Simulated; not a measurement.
# Charge state +2 of Al_N in AlN (P6_3mc), part 2 of 2

One charge state (+2) of a antisite in AlN (P6_3mc), run in a cell of 72 host atoms with 1 N taken out and 1 Al put in.

Plane-wave PAW DFT, r2SCAN and PBEsol; relaxation and single points of a defect supercell at fixed charge in a uniform background.

So far: The structure; Relaxation, r2SCAN.

### Step 3. Single point on the relaxed structure

Level of this step: plane-wave PAW DFT, r2SCAN; single point of a charged defect supercell on the structure relaxed with r2SCAN.

The relaxed structure is kept and the sampling changed to a 2×2×2 shifted mesh. This run also reports how far each state near the gap is spread.

The sampling is now a 2×2×2 shifted mesh.

Input file qp2.point/input.yaml:

```yaml
crystal:
  checkpoint: "../qp2.relax.run"
  host: checkpoint
total_charge: 2
basis:
  ecutwfc: 500
  xc_grid: 2
hamiltonian:
  xc: r2scan
kpoints:
  mp_grid: { grid: [2, 2, 2], shift: [0.5, 0.5, 0.5] }
scf:
  occupations: { method: fermi_dirac, width: 0.01 }
  max_iter: 80
output:
  forces: true
  eigenvalues: true
  charged_corrections:
    epsilon: [4.48, 4.48, 4.71]
    static_epsilon: [8.13, 8.13, 9.66]
    defect_position: [0.555556, 0.444444, 0.440398]
  eigenstates: { localisation: true }
  populations: true
checkpoint:
  read: "../qp2.relax.run"
  write: "../qp2.point.run"
  compress: false
  write_wavefunctions: false
  write_every: 100000
```

Run with:

```sh
$ dft run input.yaml --threads 4 --pin off --max-ram 7536MiB --backend cpu --events-out ev --progress --plain --runs-dir out
```

Numbers of over 12 decimals in the logs are rounded to 6 here.

The program printed:

```text
[...]
crystal.checkpoint: the structure is that of <dir>, a `relax` run, at its step 23: its result, under r2scan at a charge of 2 e; 72 atoms read, 0 with a starting moment; crystal.structure_sha256 for this input is
[...]
Crystal: 72 atoms, lattice volume = 749.039 Å³
Basis set: ecut = 500 eV, 18913 PW (Γ), exchange–correlation on 144×144×150 points (8 copies of the dense FFT grid, shifted against one another)
Bands: 214, of which v1, the nominal top of the filled ones, is band 142 counted from 1 (141 counted from 0)
Symmetry: 1 space group operations
[...]
k-points: 4 of 8 (time reversal used)
[...]
Stability of the state it starts from, as read at its close in the unpolarized treatment: not read negative (Ritz values of 1 − χ₀K, real part plus size of imaginary part, from 1.0 to 1.7, by its mixing steps under no symmetry)
[...]
SCF iter   7: F=-33588.712498 eV  HF=-33588.712498 eV  |F-HF|=1.12e-9  |Δ(HF+E_count)|=   6.36e-8  Δρ=1.30e-6  dr2=1.28e-8  dr2_τ=1.05e-9  ethr=3.52e-11  ⟨swp⟩=9.8  Hψ=3334  notcnv=0
SCF 1 converged in 7 iterations: F = -33588.712498 eV  dr2 = 1.28e-8
[...]
SCF converged after 7 iterations
Free energy (F): -33588.712498 eV
[...]
Internal energy: -33588.712498 eV  (E = F + TS)
E sigma→0 (E₀):  -33588.712498 eV
Fermi energy:    10.318901 eV
[...]
--- Forces (eV/Å), atoms counted from 1 ---
  atom   1  Al     0.04283334    -0.01812604    -0.10529937
  atom   2  Al    -0.07301396     0.05495148    -0.01280971
  [... 8 atoms left out ...]
  atom  11  N      0.06379160    -0.04817737     0.01927878
  [... 14 atoms left out ...]
  atom  26  Al     0.03518112    -0.02742027     0.05642674
  atom  27  N     -0.05577430     0.00108195     0.02886337
  atom  28  N     -0.10384760    -0.05272483     0.00609866
  [... 4 atoms left out ...]
  atom  33  Al     0.09347660    -0.05042233     0.10653301
  atom  34  Al    -0.07119102     0.06010947     0.03131355
  atom  35  Al     0.10762035    -0.03148090    -0.14787535
  [... 7 atoms left out ...]
  atom  43  N      0.05503717    -0.00782925     0.02732487
  [... 14 atoms left out ...]
  atom  58  Al     0.03824666    -0.06029946    -0.01562815
  [... 5 atoms left out ...]
  atom  64  N     -0.04446263     0.01545717    -0.01463900
  [... 8 atoms left out ...]
  max |Σ_I F_I| component: 6.18e-2 eV/Å
[...]
F Makov-Payne    = n/a  (the rows are of the electrons' constant alone; dft place-levels tells what screens the charge)
[...]
--- Band table (eV) ---
[...]
[... further k-points left out ...]
--- Löwdin populations: 72 sites ---
  site symbol       q [e]
     0     Al      1.8128
     1     Al      1.8192
  [... 8 atoms left out ...]
    10      N      6.0679
  [... 14 atoms left out ...]
    25     Al      2.0717
    26      N      5.9707
    27      N      5.9962
  [... 4 atoms left out ...]
    32     Al      1.9119
    33     Al      1.9766
    34     Al      2.7679
  [... 7 atoms left out ...]
    42      N      6.0434
  [... 14 atoms left out ...]
    57     Al      2.0564
  [... 5 atoms left out ...]
    63      N      6.0405
  [... 8 atoms left out ...]
  spilling = 0.008985 (of n_electrons = 284.000000)
```

Wall time 70 s (4 threads of Arm Neoverse V1, shared host); peak memory 3.9 GiB; 4.6 min of CPU time.

Under r2SCAN at a 2×2×2 shifted mesh the largest force component on this structure is 0.15 eV/Å, so it isn't at rest in these settings.

From eigenstates.tsv, first k-point; energies on the run's zero. The participation number counts the atoms that a state is spread over, of 72; bands count from 0.

```
spin  band  energy (eV)  occupation  participation  largest share on  share
both   136        6.566        2.00           40.4               N20   0.05
both   137        6.585        2.00           41.7               N23   0.04
both   138        6.683        2.00           37.1               N12   0.05
both   139        6.799        2.00           36.8               N51   0.05
both   140        6.916        2.00           16.8              Al35   0.18
both   141        9.607        2.00            8.2              Al35   0.27
both   142       10.869        0.00            9.3              Al35   0.27
both   143       11.297        0.00           11.5              Al35   0.19
both   144       12.502        0.00           21.9              Al26   0.16
both   145       12.821        0.00           48.8              Al26   0.07
both   146       12.979        0.00           59.4              Al30   0.04
```

Under r2SCAN at the first k-point of a 2×2×2 shifted mesh, the highest filled state is spread over 8 of 72 atoms, and the lowest empty one, 1.26 eV above it, is spread over 9 of 72 atoms.

Löwdin populations of the atoms near the centre, and their excess over far atoms of the same element, which can also hold differences between inequivalent host sites (the log counts sites from 0):

```
atom  distance from the centre (Å)  electrons  excess
Al35                          1.00      2.768   0.940
Al34                          1.86      1.977   0.148
Al58                          2.02      2.056   0.228
Al26                          2.39      2.072   0.244
Al33                          2.81      1.912   0.084
 N27                          2.89      5.971  -0.099
 N28                          2.89      5.996  -0.074
 N43                          3.06      6.043  -0.027
```

### Step 4. Single point, PBEsol

PBEsol on the same structure is run to see how far the result rests on the functional, though not on the errors that semilocal functionals share; the sampling changes too, to one point at (¼, ¼, ¼), so differences hold both changes.

The sampling is now one point at (¼, ¼, ¼).

Input file qp2.pbesol/input.yaml:

```yaml
crystal:
  checkpoint: "../qp2.relax.run"
  host: checkpoint
total_charge: 2
basis:
  ecutwfc: 420
  xc_grid: 2
hamiltonian:
  xc: pbesol
kpoints:
  mp_grid: { grid: [1, 1, 1], shift: [0.25, 0.25, 0.25] }
scf:
  occupations: { method: fermi_dirac, width: 0.01 }
  max_iter: 80
output:
  forces: true
  eigenvalues: true
  charged_corrections:
    epsilon: [4.48, 4.48, 4.71]
    static_epsilon: [8.13, 8.13, 9.66]
    defect_position: [0.555556, 0.444444, 0.440398]
checkpoint:
  write: "../qp2.pbesol.run"
  compress: false
  write_wavefunctions: false
  write_every: 100000
```

The program printed:

```text
[...]
Crystal: 72 atoms, lattice volume = 749.039 Å³
Basis set: ecut = 420 eV, 14685 PW (Γ), exchange–correlation on 128×128×144 points (8 copies of the dense FFT grid, shifted against one another)
Bands: 214, of which v1, the nominal top of the filled ones, is band 142 counted from 1 (141 counted from 0)
Symmetry: 1 space group operations
[...]
k-points: 1
[...]
SCF iter   1: F=—  HF=-32770.183065 eV  |F-HF|=—  |Δ(HF+E_count)|=         —  Δρ=5.07e-3  dr2=3.55e-1  ethr=1.77e-3  ⟨swp⟩=6.0  Hψ=977  notcnv=0  defer=31
[...]
SCF iter   3: F=—  HF=-32770.075554 eV  |F-HF|=—  |Δ(HF+E_count)|=   3.23e-2  Δρ=4.34e-4  dr2=2.99e-3  ethr=3.95e-5  ⟨swp⟩=3.0  Hψ=261  notcnv=0  defer=19
[...]
Internal energy: -32770.074139 eV  (E = F + TS)
E sigma→0 (E₀):  -32770.074139 eV
Fermi energy:    10.048905 eV
[...]
--- Forces (eV/Å), atoms counted from 1 ---
  atom   1  Al     0.06777506     0.05313320    -0.01273347
  atom   2  Al     0.00816223     0.02138165     0.01293503
  [... 8 atoms left out ...]
  atom  11  N     -0.00187284    -0.01698368    -0.00740599
  [... 14 atoms left out ...]
  atom  26  Al    -0.00423573    -0.10639155     0.08742761
  atom  27  N     -0.04727833     0.00749354     0.03410961
  atom  28  N     -0.03481519    -0.03660032    -0.03776298
  [... 4 atoms left out ...]
  atom  33  Al    -0.00124326     0.00687157     0.02374534
  atom  34  Al     0.09513412    -0.00621084    -0.03587193
  atom  35  Al     0.07757897     0.09883589    -0.12135324
  [... 7 atoms left out ...]
  atom  43  N     -0.00996972    -0.05279517     0.02279490
  [... 14 atoms left out ...]
  atom  58  Al    -0.04530585    -0.01752193     0.07144593
  [... 5 atoms left out ...]
  atom  64  N     -0.00288807    -0.00603643     0.00983500
  [... 8 atoms left out ...]
  max |Σ_I F_I| component: 5.06e-5 eV/Å
[...]
--- Band table (eV) ---
[...]
[key lines of the parts left out:]
SCF converged after 7 iterations
Free energy (F): -32770.074139 eV
```

Elapsed: 9.1 s, on 4 threads; peak memory 1.2 GiB; 34 s of CPU time.

Under PBEsol at one point at (¼, ¼, ¼) the largest force component on this structure is 0.15 eV/Å, so it isn't at rest in these settings. Filled and empty levels lie 0.99 eV apart, against 1.25 eV under r2SCAN at the same k-points.

From the caveats of place-levels on the r2SCAN run of this state at a 2×2×2 shifted mesh, each cut to its opening words:

- charge +2: it parts from the run that its charge is read beside by 2 carriers, of which the mean alone is read, by its potential at epsilon [4.48, 4.48, 4.71], taken for [...]
- charge +2: its alignment with the host at atomic sites is doubtful: the mean over the far sites moves by -0.0564 eV from their farther parts to their nearer, more than [...]
- charge +2: the far atoms show a dipole or second moment of the defect's charge, for which the correction takes or leaves out 0.084 eV: further moments aren't read, and [...]
- charge +2: its displacements don't fall off away from the defect: farther atoms stand 0.058 Å off the host's places

### Step 5. Outcome

| Property | Result |
| --- | --- |
| charge | +2 |
| total moment | none, the run has no spin polarisation |
| energy gained in the first finished relaxation of this state as set up | 14.62 eV, from the randomly displaced start |
| largest displacement from the ideal sites (r2SCAN) | 1.00 Å |
| neighbours of Al35 (r2SCAN) | N 2.03, N 2.18, Al 2.25, Al 2.41, Al 2.45, Al 2.67 Å |
| correction by place-levels, image charge and alignment (r2SCAN) | 1.08 eV |
| move of Al35 off its site | 1.00 Å |
| highest filled state at the first k-point | spread over 8 of 72 atoms |
| lowest empty state at the first k-point | 1.26 eV above it, spread over 9 of 72 atoms |

What this shows: At charge +2 the cell relaxes by 14.62 eV from its start (a figure that depends in part on that start) in its first finished relaxation; after the last one (r2SCAN) atoms stand up to 1.00 Å from the ideal sites; at the first k-point the highest filled state is spread over 8 of 72 atoms and the lowest empty one lies 1.26 eV above it. place-levels (r2SCAN) holds charge +2 at 0 μB, and puts (+2/+1) at 2.31 eV above the valence top, with a gap of 4.88 eV. The energy fell by 14.623 eV from the randomly displaced start; against the sites as typed, Al35 ends farthest off, by 1.00 Å, once the mean shift is taken out. Al35 ends 1.00 Å from where it was put, so the defect's name tells the start alone. Under r2SCAN at a 2×2×2 shifted mesh the largest force component on this structure is 0.15 eV/Å, so it isn't at rest in these settings. Against a neutral run at the same places, place-levels reads the difference in charge as narrow (1.67 Å where it is widest against the cell, wide from 1.72 Å); the carrier so read can be that of either run. Keep in mind: r2SCAN makes the gap too small and tends to spread out bound carriers; force components of up to 0.15 eV/Å remain in a run at the final settings.

[Logs are printed without paths, hosts, clocks, repeated set-up lines and the standing remarks that a program may print on its own settings, such as how far it seeks lower states.]

[Hosts, paths, dates, database ids (printed as entryN), source tags and the programs' standing remarks are cut or masked in the printed files.]

[A defect's name tells the site on which it was built; relaxed atoms can leave that site.]

[For some hosts the program warned that the k-mesh of the response run may be too coarse for force constants and the static dielectric constant; such warnings are not shown here.]
